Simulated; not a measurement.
## ZnGeP2 (I-42d): a band-gap study from PBE to G0W0 at the band limit

Aim: a best estimate of the quasiparticle gap of ZnGeP2 (I-42d), with each correction and its cost laid out.

Method: density functionals, hybrids, G0W0, plane waves, PAW.

The database entry behind the starting cell differs from later determinations by our own check (c about 0.5 % long), so it need not match the best structure at ambient conditions.

## (1) The structure

The structure is tetragonal, space group I-42d (No. 122). Conventional cell: a = 5.460 Å, b = 5.460 Å, c = 10.760 Å, α = 90.00°, β = 90.00°, γ = 90.00°. Nearest to Zn lie 4 P at 2.40 Å. Nearest to Ge lie 4 P at 2.31 Å. P has 2 Ge at 2.31 Å and 2 Zn at 2.40 Å nearest. Farther neighbours are not listed.

Coordinates:

```cif
data_structure
_symmetry_space_group_name_H-M 'P 1'
_symmetry_Int_Tables_number 1
_cell_length_a 6.6219
_cell_length_b 6.6219
_cell_length_c 6.6219
_cell_angle_alpha 131.306
_cell_angle_beta 131.306
_cell_angle_gamma 71.328
_cell_volume 160.39
loop_
_atom_site_label
_atom_site_type_symbol
_atom_site_fract_x
_atom_site_fract_y
_atom_site_fract_z
_atom_site_occupancy
Zn1 Zn 0.00000 0.00000 0.00000 1
Zn2 Zn 0.75000 0.25000 0.50000 1
Ge3 Ge 0.50000 0.50000 0.00000 1
Ge4 Ge 0.25000 0.75000 0.50000 1
P5 P 0.37500 0.38900 0.51400 1
P6 P 0.61100 0.12500 0.98600 1
P7 P 0.87500 0.86100 0.48600 1
P8 P 0.13900 0.62500 0.01400 1
```

The start is a cell from the Crystallography Open Database. The default PAW set here is soft_2. Its files were made with PBE.

## (2) Relaxing the structure

A relaxation at this level of theory: leftover forces would pass straight into the levels.

This step: DFT, PBE, plane waves, PAW.

input.yaml reads:

```yaml
crystal:
  lattice:
    - [-2.73, 2.73, 5.38]
    - [2.73, -2.73, 5.38]
    - [2.73, 2.73, -5.38]
  atoms:
    - { symbol: Zn, position: [0.0, 0.0, 0.0] }
    - { symbol: Zn, position: [0.75, 0.25, 0.5] }
    - { symbol: Ge, position: [0.5, 0.5, 0.0] }
    - { symbol: Ge, position: [0.25, 0.75, 0.5] }
    - { symbol: P, position: [0.375, 0.389, 0.514] }
    - { symbol: P, position: [0.611, 0.125, 0.986] }
    - { symbol: P, position: [0.875, 0.861, 0.486] }
    - { symbol: P, position: [0.139, 0.625, 0.014] }
kpoints:
  mp_grid: { grid: [6, 6, 6] }
hamiltonian:
  xc: pbe
scf:
  occupations: { method: fermi_dirac, width: 0.02 }
relax:
  f_tol: 0.02
  max_steps: 60
```

The run is started by

```bash
dft run input.yaml --threads 3 --pin off --max-ram 92160MiB --backend cuda --events-out ev --progress --plain --runs-dir out --devices 1 --max-vram 13GiB
```

Numbers of over 12 decimals in the logs are rounded to 6 here.

What it wrote:

```text
GPUs: using 1 of 1 available (devices: 1).
Engine: dft, x86_64-unknown-linux-gnu
Pseudopotentials: kind: paw
Pseudopotential: Zn, paw, valence charge 12, recommended cutoff 420 eV (normal), Zn.paw
Pseudopotential: Ge, paw, valence charge 14, recommended cutoff 420 eV (normal), Ge.paw
Pseudopotential: P, paw, valence charge 5, recommended cutoff 420 eV (normal), P.paw
Functional definition: PBE
  parameter kappa = 0.804
  parameter beta = 0.066725
  exchange = pbe_x(kappa = kappa, mu = beta*pi^2/3)
  correlation = pbe_c(beta = beta)
device memory: the entry about to start is reckoned to put 2.8 GiB on a device that reports 53.6 GiB free (of which the cap on the GPU budget leaves the run 13.0 GiB)
GPU FFT provider: cuFFT
GPU libraries: cuBLAS 13.8.2, cuFFT 12.4.0, cuSOLVER 12.3.4
Crystal: 8 atoms, lattice volume = 160.386 Å³
Basis set: ecut = 420 eV, 3081 PW (Γ), exchange–correlation on 90×90×90 points (8 copies of the dense FFT grid, shifted against one another)
Bands: 44, of which v1, the nominal top of the filled ones, is band 36 counted from 1 (35 counted from 0)
Symmetry: 8 space group operations
Space group: I-42d (ITA 122), of the structure as read, at distance tolerance 5.4e-5 Å
k-points: 30 of 216 (time reversal used)
Non-local potential: Zn, projectors of the file, l = 0: 2, l = 1: 2, l = 2: 3, l = 3: 1
Non-local potential: Ge, projectors of the file, l = 0: 2, l = 1: 2, l = 2: 3, l = 3: 1
Non-local potential: P, projectors of the file, l = 0: 2, l = 1: 2, l = 2: 2
PAW form: soft (Blöchl's): semilocal exchange-correlation on the pseudo side does not see the compensation charge
PAW one-centre angular grid: Zn, 590 points (default); XC on 64 Gauss nodes
PAW one-centre angular grid: Ge, 590 points (default); XC on 64 Gauss nodes
PAW one-centre angular grid: P, 110 points (default); XC on 64 Gauss nodes
Initial density: superposition of atomic densities (neutral atoms: chi_scale 0, normalization atom), corrected by the library's trained network
Initial wavefunctions: pseudopotential atomic-orbital guess
GPU buffer pool allocated for 91125 grid points (all kernels)
GPU transforms: local potential and band sums: pruned to the plane-wave sphere, on 45×45×45
Functional: x = pbe(κ = 0.804, μ = 0.219515), c = pbe(β = 0.066725)
SCF iter   1: F=—  HF=-18252.493308 eV  |F-HF|=—  |Δ(HF+E_count)|=         —  Δρ=7.11e-4  dr2=4.74e-4  ethr=1.77e-3  ⟨swp⟩=9.1  Hψ=6660  notcnv=0
preconditioner: auto → Resta (q_TF=auto, 2.387 Å⁻¹)  ε∞=3.9  [insulator: Δε(μ)=1.384 eV  Ē_g=14.502 eV  σ=0.020 eV  W_gap=1.00  n_scr=36 (ndim 8)  ℏωp=24.9 eV  f_vac=0.006  D(μ)=0.00/eV (n_scr^D=0)  ε∞_Penn≈3.9]
SCF iter   2: F=—  HF=-18252.489739 eV  |F-HF|=—  |Δ(HF+E_count)|=   3.57e-3  Δρ=4.19e-4  dr2=1.45e-4  ethr=6.59e-7  ⟨swp⟩=3.2  Hψ=3030  notcnv=0  defer=13
[...]
iter 5 did not close the SCF: its close was put off for the readings that it lacked (scf_convergence_deferred on its scf_iter line)
SCF iter   5: F=-18252.489813 eV  HF=-18252.489814 eV  |F-HF|=7.42e-7  |Δ(HF+E_count)|=   9.56e-7  Δρ=2.59e-5  dr2=1.00e-6  ethr=5.37e-9  ⟨swp⟩=2.0  Hψ=2352  notcnv=0  defer=13
SCF iter   6: F=-18252.489814 eV  HF=-18252.489814 eV  |F-HF|=1.80e-7  |Δ(HF+E_count)|=   3.86e-8  Δρ=1.39e-5  dr2=2.30e-7  ethr=1.39e-9  ⟨swp⟩=3.0  Hψ=4356  notcnv=0
SCF 1 converged in 6 iterations: F = -18252.489814 eV  dr2 = 2.30e-7
[...]
relax step   1: F+E_penalty+E_count = -18252.48981421 eV  Δ(F+E_penalty+E_count) = +0.000e0 eV  max|allowed force component| = 7.084e-1 eV/Å  Δτ_max = 0.0000 Å  (6 SCF iters, dr2 threshold 1.00e-5 eV, accepted)
[...]
relax step   2: F+E_penalty+E_count = -18252.56650385 eV  Δ(F+E_penalty+E_count) = -7.669e-2 eV  max|allowed force component| = 2.338e-1 eV/Å  Δτ_max = 0.0407 Å  (5 SCF iters, dr2 threshold 3.14e-5 eV, accepted)
[...]
relax step   4: F+E_penalty+E_count = -18252.57598175 eV  Δ(F+E_penalty+E_count) = -2.119e-7 eV  max|allowed force component| = 3.172e-3 eV/Å  Δτ_max = 0.0000 Å  (3 SCF iters, accepted)
SCF converged after 3 iterations
Free energy (F): -18252.575982 eV
Harris-Foulkes:  -18252.575982 eV  (|F-HF|=3.81e-8)
Internal energy: -18252.575982 eV  (E = F + TS)
E sigma→0 (E₀):  -18252.575982 eV
Fermi energy:    7.917756 eV
--- Per-component energies (eV) ---
  E_band       = -279.320636
  E_kinetic    = 765.599688
  E_local      = -9268.232994  (includes V_loc(G=0)·N_el)
  E_nonlocal   = 2195.800149
  E_hartree    = 3973.193035
  E_xc         = -672.695754
  E_vxc        = -477.751799  (∫ρ·V_xc dr)
  E_paw        = -9967.983120  (= ΣΔE_a)
  E_vpaw       = -1441.113523  (= ΣTr[D̂ρ^β])
  E_aug_tail   = -0.000049  (compensation charges beyond the density's cutoff)
  E_ewald      = -5278.256936
  E_smearing   = -0.000000  (= −TS)
  E_closure    = 0.000000  (closes the sum)
  Σ components = -18252.575982   (vs F -18252.575982, Δ=0.00e0)
--- Forces (eV/Å), atoms counted from 1 ---
  atom   1  Zn     0.00000000     0.00000000     0.00000000
  atom   2  Zn     0.00000000    -0.00000000     0.00000000
  atom   3  Ge     0.00000000     0.00000000     0.00000000
  atom   4  Ge     0.00000000     0.00000000     0.00000000
  atom   5  P     -0.00317151    -0.00000000     0.00000000
  atom   6  P     -0.00000000     0.00317151     0.00000000
  atom   7  P      0.00317151     0.00000000     0.00000000
  atom   8  P     -0.00000000    -0.00317151    -0.00000000
  max |Σ_I F_I| component: 2.17e-17 eV/Å
--- Relaxed structure (4 steps of the walk, 4 accepted, 0 SCFs on fresh bases) ---
  F+E_penalty+E_count = -18252.57598175 eV   max|allowed force component| = 3.172e-3 eV/Å
  atoms:
    - { symbol: Zn, position: [-1.5885746117003715e-19, 0, -2.382861917550557e-19] }
    - { symbol: Zn, position: [0.75, 0.250000, 0.5] }
    - { symbol: Ge, position: [0.5, 0.5, -2.382861917550561e-19] }
    - { symbol: Ge, position: [0.250000, 0.75, 0.5] }
    - { symbol: P, position: [0.375, 0.377880, 0.502880] }
    - { symbol: P, position: [0.622120, 0.125000, 0.997120] }
    - { symbol: P, position: [0.875, 0.872120, 0.497120] }
    - { symbol: P, position: [0.127880, 0.625, 0.00287999] }
```

It took 9.9 s on 1 × NVIDIA H100 80GB HBM3 (shared by 6 runs) with 3 threads of AMD EPYC 7R13 (Zen 3), shared host; peak memory 0.99 GiB.

Step by step:

```tsv
step	energy less that of the first step (eV)	largest force component (eV/Å)
1	0.0000	0.7084
2	-0.0767	0.2338
3	-0.0862	0.0031
4	-0.0862	0.0032
```

The run keeps the 8 symmetry operations that it works with, so distortions that break them were not tested.

The atoms that moved most (Å):

```tsv
atom	dx	dy	dz	length
P7	0.061	0.000	0.000	0.061
P8	0.000	-0.061	0.000	0.061
P5	-0.061	0.000	0.000	0.061
P6	0.000	0.061	0.000	0.061
```

## (3) PBE bands

Levels along a band path, at the cheap level, show where the edges lie and whether the meshes to come will hold them.

input.yaml reads:

```yaml
crystal:
  lattice:
    - [-2.73, 2.73, 5.38]
    - [2.73, -2.73, 5.38]
    - [2.73, 2.73, -5.38]
  atoms:
    - { symbol: Zn, position: [0.0, 0.0, 0.0] }
    - { symbol: Zn, position: [0.75, 0.25, 0.5] }
    - { symbol: Ge, position: [0.5, 0.5, 0.0] }
    - { symbol: Ge, position: [0.25, 0.75, 0.5] }
    - { symbol: P, position: [0.375, 0.3778799897, 0.5028799897] }
    - { symbol: P, position: [0.6221200103, 0.125, 0.9971200103] }
    - { symbol: P, position: [0.875, 0.8721200103, 0.4971200103] }
    - { symbol: P, position: [0.1278799897, 0.625, 0.0028799897] }
kpoints:
  mp_grid: { grid: [6, 6, 6] }
  band_path:
    path:
      - [[0.0, 0.0, 0.0], [0.0, 0.0, 0.5], [0.25, 0.25, 0.25], [0.0, 0.5, 0.0], [0.0, 0.0, 0.0], [0.5, 0.5, -0.5], [0.31437256, 0.68562744, -0.31437256]]
      - [[-0.31437256, 0.31437256, 0.31437256], [0.0, 0.0, 0.0]]
      - [[0.0, 0.0, 0.5], [-0.12874511, 0.12874511, 0.5]]
      - [[0.5, 0.5, -0.12874511], [0.5, 0.5, -0.5]]
    npoints: 10
hamiltonian:
  xc: pbe
scf:
  occupations: { method: fermi_dirac, width: 0.02 }
  n_extra_bands: 6
output:
  eigenvalues: true
  forces: true
  stress: true
  write_density: true
  write_potential: true
  elf: true
  volumetric_format: npy
```

What it wrote:

```text
[...]
GPUs: using 1 of 1 available (devices: 1).
[...]
GPU FFT provider: cuFFT
GPU libraries: cuBLAS 13.8.2, cuFFT 12.4.0, cuSOLVER 12.3.4
Crystal: 8 atoms, lattice volume = 160.386 Å³
Basis set: ecut = 420 eV, 3081 PW (Γ), exchange–correlation on 90×90×90 points (8 copies of the dense FFT grid, shifted against one another)
Bands: 42, of which v1, the nominal top of the filled ones, is band 36 counted from 1 (35 counted from 0)
Symmetry: 8 space group operations
[...]
k-points: 30 of 216 (time reversal used)
[...]
GPU buffer pool allocated for 91125 grid points (all kernels)
[...]
SCF iter   1: F=—  HF=-18252.579081 eV  |F-HF|=—  |Δ(HF+E_count)|=         —  Δρ=6.52e-4  dr2=3.49e-4  ethr=1.77e-3  ⟨swp⟩=9.2  Hψ=6064  notcnv=0
[...]
SCF iter   7: F=-18252.575982 eV  HF=-18252.575982 eV  |F-HF|=1.18e-8  |Δ(HF+E_count)|=   2.66e-7  Δρ=2.13e-6  dr2=8.60e-9  ethr=1.39e-10  ⟨swp⟩=14.5  Hψ=10633  notcnv=0
SCF 1 converged in 7 iterations: F = -18252.575982 eV  dr2 = 8.60e-9
[...]
NSCF: frozen V_eff on 94 k-points
SCF converged after 7 iterations
Free energy (F): -18252.575982 eV
[...]
Internal energy: -18252.575982 eV  (E = F + TS)
E sigma→0 (E₀):  -18252.575982 eV
Fermi energy:    7.917811 eV
[...]
--- Forces (eV/Å), atoms counted from 1 ---
  atom   1  Zn     0.00000000     0.00000000     0.00000000
  atom   2  Zn     0.00000000    -0.00000000     0.00000000
  atom   3  Ge     0.00000000     0.00000000     0.00000000
  atom   4  Ge     0.00000000     0.00000000     0.00000000
  atom   5  P     -0.00320568     0.00000000     0.00000000
  atom   6  P     -0.00000000     0.00320568     0.00000000
  atom   7  P      0.00320568     0.00000000     0.00000000
  atom   8  P     -0.00000000    -0.00320568     0.00000000
  max |Σ_I F_I| component: 2.08e-17 eV/Å
--- Stress (GPa, compression-positive) ---
        1.738694      -0.000000       0.000000
       -0.000000       1.738694       0.000000
        0.000000      -0.000000       1.779124
  P = ⅓ Tr σ = 1.7522 GPa (17.522 kbar)
--- Band table (eV; the first three rows and the last of 30) ---
  k-point 0: bands = [... 32 lower, 4.7605, 7.2519, 7.2519, 7.3335, 8.6617, 8.7344, 8.9508, 10.4788, ... 2 higher]
  k-point 1: bands = [... 32 lower, 5.0633, 5.6871, 6.6318, 7.1463, 9.0024, 9.3489, 10.2714, 10.4956, ... 2 higher]
  k-point 2: bands = [... 32 lower, 5.3880, 5.5406, 6.1250, 6.8471, 9.2162, 9.2908, 10.1078, 10.9850, ... 2 higher]
  k-point 29: bands = [... 32 lower, 5.4127, 5.4127, 5.9789, 5.9789, 8.5749, 8.5749, 8.8207, 8.8207, ... 2 higher]
```

The job ended after 7.8 s (1 × NVIDIA H100 80GB HBM3 (shared by 6 runs) with 3 threads; peak memory 1 GiB).

Numbers from this step:

| Property | Result |
| --- | --- |
| pressure | 1.752 GPa |
| filled bands | 36 |
| gap | 1.197 eV |
| valence top at | Γ |
| conduction bottom at | X |
| least direct gap | 1.328 eV |

The gap is indirect, with the least direct gap 0.13 eV higher.

The electronic bands at the labelled points (eV, zero at the top of the highest nominally filled band):

```tsv
point	band 33	band 34	band 35	band 36	band 37	band 38	band 39	band 40
Γ	-2.57	-0.08	-0.08	0.00	1.33	1.40	1.62	3.15
halfway	-2.12	-1.76	-1.27	-0.32	1.84	2.08	2.96	3.72
X	-1.20	-1.20	-0.75	-0.75	1.20	1.20	3.01	3.01
halfway	-1.20	-1.20	-0.95	-0.95	1.50	1.50	2.96	2.96
P	-1.18	-1.18	-1.11	-1.11	1.82	1.82	2.85	2.85
halfway	-1.84	-1.60	-1.28	-1.17	1.93	2.25	2.91	3.56
N	-2.47	-1.87	-1.64	-0.96	2.37	2.50	2.80	3.95
halfway	-2.39	-1.81	-0.89	-0.39	2.08	2.34	2.49	2.94
Γ	-2.57	-0.08	-0.08	0.00	1.33	1.40	1.62	3.15
halfway	-2.28	-1.50	-0.75	-0.75	1.40	1.90	2.07	2.53
M	-1.92	-1.92	-1.35	-1.35	1.24	1.24	1.49	1.49
halfway	-2.33	-1.74	-1.55	-1.18	1.22	1.78	1.93	2.08
S	-2.35	-2.08	-1.16	-0.85	1.42	2.47	2.53	3.15
jump to S0	-2.35	-2.08	-1.16	-0.85	1.42	2.47	2.53	3.15
halfway	-2.29	-1.76	-1.04	-0.78	2.05	2.70	2.93	2.98
Γ	-2.57	-0.08	-0.08	0.00	1.33	1.40	1.62	3.15
jump to X	-1.20	-1.20	-0.75	-0.75	1.20	1.20	3.01	3.01
halfway	-1.22	-1.22	-0.86	-0.86	1.30	1.30	3.22	3.22
R	-1.30	-1.30	-1.09	-1.09	1.57	1.57	3.48	3.48
jump to G	-1.30	-1.30	-1.09	-1.09	1.57	1.57	3.48	3.48
halfway	-1.77	-1.77	-1.43	-1.43	1.73	1.73	2.37	2.37
M	-1.92	-1.92	-1.35	-1.35	1.24	1.24	1.49	1.49
```

Valence density in the ac plane of the conventional cell at fractional y = 0.000, with atoms of Zn and Ge within 0.2 Å of it. It is the smooth field of the valence electrons, not physical close to the nuclei.

Ten steps, logarithmic in the rise over the least value, from '0' (0 e/Å³) to '9' (34 e/Å³), each cell a mean:
```
852000000000137
321000000000112
000000000000000
000000111100000
000001354210000
000002698310000
000002587310000
000001232110000
000000000000000
111000000000111
531000000000124
962100000000148
852100000000137
321100000000112
110000000000011
000001111110000
000011354210000
000012698410000
000012587310000
000001232110000
000000111000000
110000000000011
531000000000124
962000000000148
```
Columns run along a (5.5 Å), rows up along c (10.8 Å), edges of the conventional cell, whose origin can differ from the input's. Atoms in or near the plane, at fractional coordinates: Zn at (0.00, 0.00), Zn at (0.50, 0.75), Ge at (0.00, 0.50), Ge at (0.50, 0.25).

ELF in the ac plane of the conventional cell at fractional y = 0.000, with atoms of Zn and Ge within 0.2 Å of it. It is the smooth field of the valence electrons, not physical close to the nuclei.

Ten even steps from '0' (0.00) to '9' (0.56), each cell a mean:
```
013431000124320
234663111256532
347886423579853
235886433578742
012453211345310
001333000233200
002443100234310
125775322468631
457997434699864
678875322468986
357742100136764
026631000025640
136741000136751
569964211358975
679987544678986
245799766898643
013698534797421
001466200465200
001366311565200
113588655786421
347898766888853
347996423589853
124664101257531
003331000124310
```
Columns run along a (5.5 Å), rows up along c (10.8 Å), edges of the conventional cell, whose origin can differ from the input's. Atoms in or near the plane, at fractional coordinates: Zn at (0.00, 0.00), Zn at (0.50, 0.75), Ge at (0.00, 0.50), Ge at (0.50, 0.25).

## (4) LDA

Another semilocal functional, at almost no cost, to see the spread among them.

This step: DFT, LDA, plane waves, PAW.

input.yaml, the sections that differ from step 3:

```yaml
kpoints:
  mp_grid: { grid: [6, 6, 6] }
  band_path:
    path:
      - [0.0, 0.0, 0.0]
      - [0.0, 0.0, 0.5]
      - [0.25, 0.25, 0.25]
      - [0.0, 0.5, 0.0]
      - [0.5, 0.5, -0.5]
      - [0.31437256, 0.68562744, -0.31437256]
      - [-0.31437256, 0.31437256, 0.31437256]
      - [-0.12874511, 0.12874511, 0.5]
    npoints: 1
hamiltonian:
  xc: lda
scf:
  occupations: { method: fixed }
  n_extra_bands: 6
# crystal, output: as in step 3
```

What it wrote:

```text
[...]
GPUs: using 1 of 1 available (devices: 1).
[...]
GPU FFT provider: cuFFT
GPU libraries: cuBLAS 13.8.2, cuFFT 12.4.0, cuSOLVER 12.3.4
Crystal: 8 atoms, lattice volume = 160.386 Å³
Basis set: ecut = 420 eV, 3081 PW (Γ)
Bands: 42, of which v1, the nominal top of the filled ones, is band 36 counted from 1 (35 counted from 0)
Symmetry: 8 space group operations
[...]
k-point 0: bands = [... 32 lower, 4.4806, 6.9983, 6.9983, 7.0801, 8.2300, 8.3421, 8.5670, 10.1443, ... 2 higher]
  k-point 1: bands = [... 32 lower, 4.7839, 5.3840, 6.3609, 6.8911, 8.6173, 8.9829, 9.9165, 10.1507, ... 2 higher]
  k-point 2: bands = [... 32 lower, 5.0954, 5.2732, 5.8526, 6.5875, 8.8477, 8.9393, 9.7254, 10.5981, ... 2 higher]
  k-point 29: bands = [... 32 lower, 5.1400, 5.1400, 5.7087, 5.7087, 8.2022, 8.2022, 8.4331, 8.4331, ... 2 higher]
[key lines of the parts left out:]
SCF converged after 8 iterations
Free energy (F): -17829.446390 eV
Fermi energy:    7.080103 eV
P = ⅓ Tr σ = -3.5255 GPa (-35.255 kbar)
```

Run time: 7.2 s. Hardware: 1 × NVIDIA H100 80GB HBM3 (shared by 6 runs) with 3 threads; peak memory 0.96 GiB.

Numbers from this step:

```
pressure             : -3.526 GPa
gap                  : 1.057 eV
valence top at       : Γ
conduction bottom at : X
least direct gap     : 1.150 eV
```

The gap stands −0.14 eV against PBE.

## (5) PBE+SOC

The many-body steps leave out spin-orbit coupling, so its effect is taken from a two-component run, with twice the bands.

This step: DFT, PBE with spin-orbit coupling, plane waves, PAW.

input.yaml, as its differences from that of step 4:

```diff
@@ -28,6 +28,9 @@
 hamiltonian:
-  xc: lda
+  xc: pbe
 scf:
-  occupations: { method: fixed }
-  n_extra_bands: 6
+  occupations: { method: fermi_dirac, width: 0.02 }
+  n_extra_bands: 12
+magnetization:
+  noncollinear: true
+  spin_orbit: true
 output:
@@ -36,5 +39 @@
   stress: true
-  write_density: true
-  write_potential: true
-  elf: true
-  volumetric_format: npy
```

What it wrote:

```text
[...]
GPUs: using 1 of 1 available (devices: 1).
[...]
non-collinear run that drives no moment, with spin-orbit: no starting moment large enough to seed its density (crystal.atoms[].spin), no starting occupations that ask for one, no magnetisation constraint and no magnetic field, so the semilocal B_xc is pinned to zero
[...]
k-point 0: bands = [... 68 lower, 7.2765, 7.2765, 7.3430, 7.3430, 8.6619, 8.6619, 8.7341, 8.7341, ... 8 higher]
  k-point 1: bands = [... 68 lower, 6.6220, 6.6389, 7.1445, 7.1492, 9.0020, 9.0024, 9.3434, 9.3534, ... 8 higher]
  k-point 2: bands = [... 68 lower, 6.1189, 6.1306, 6.8451, 6.8483, 9.2158, 9.2159, 9.2851, 9.2957, ... 8 higher]
  k-point 29: bands = [... 68 lower, 5.9783, 5.9783, 5.9783, 5.9783, 8.5751, 8.5751, 8.5751, 8.5751, ... 8 higher]
[key lines of the parts left out:]
SCF converged after 9 iterations
Magnetization: |M| = 0.0000 μB,  M = (+0.0000, +0.0000, +0.0000) μB
Free energy (F): -18252.924441 eV
Fermi energy:    7.922535 eV
P = ⅓ Tr σ = 1.7386 GPa (17.386 kbar)
```

Elapsed: 9.8 s, on 1 × NVIDIA H100 80GB HBM3 (shared by 6 runs) with 3 threads; peak memory 1.1 GiB.

This step gave:

```yaml
pressure: 1.739 GPa
gap: 1.185 eV
valence_top_at: Γ
conduction_bottom_at: X
least_direct_gap: 1.319 eV
```

The gap stands −0.01 eV against PBE.

(Part 1 of 3 ends here.)

[Paths, hosts, dates, memory and timing lines, banners, echoed tables and standing remarks are left out of the program output.]

[Logs are printed without paths, hosts, clocks, repeated set-up lines and the standing remarks that a program may print on its own settings, such as how far it seeks lower states.]

[Runs of the session that timed out or met a known fault of the program may be left out.]

[Cells called generated may have been cut or substituted from an entry of the Crystallography Open Database or the Materials Project.]

[Hosts, paths, dates, database ids (printed as entryN), source tags and the programs' standing remarks are cut or masked in the printed files.]
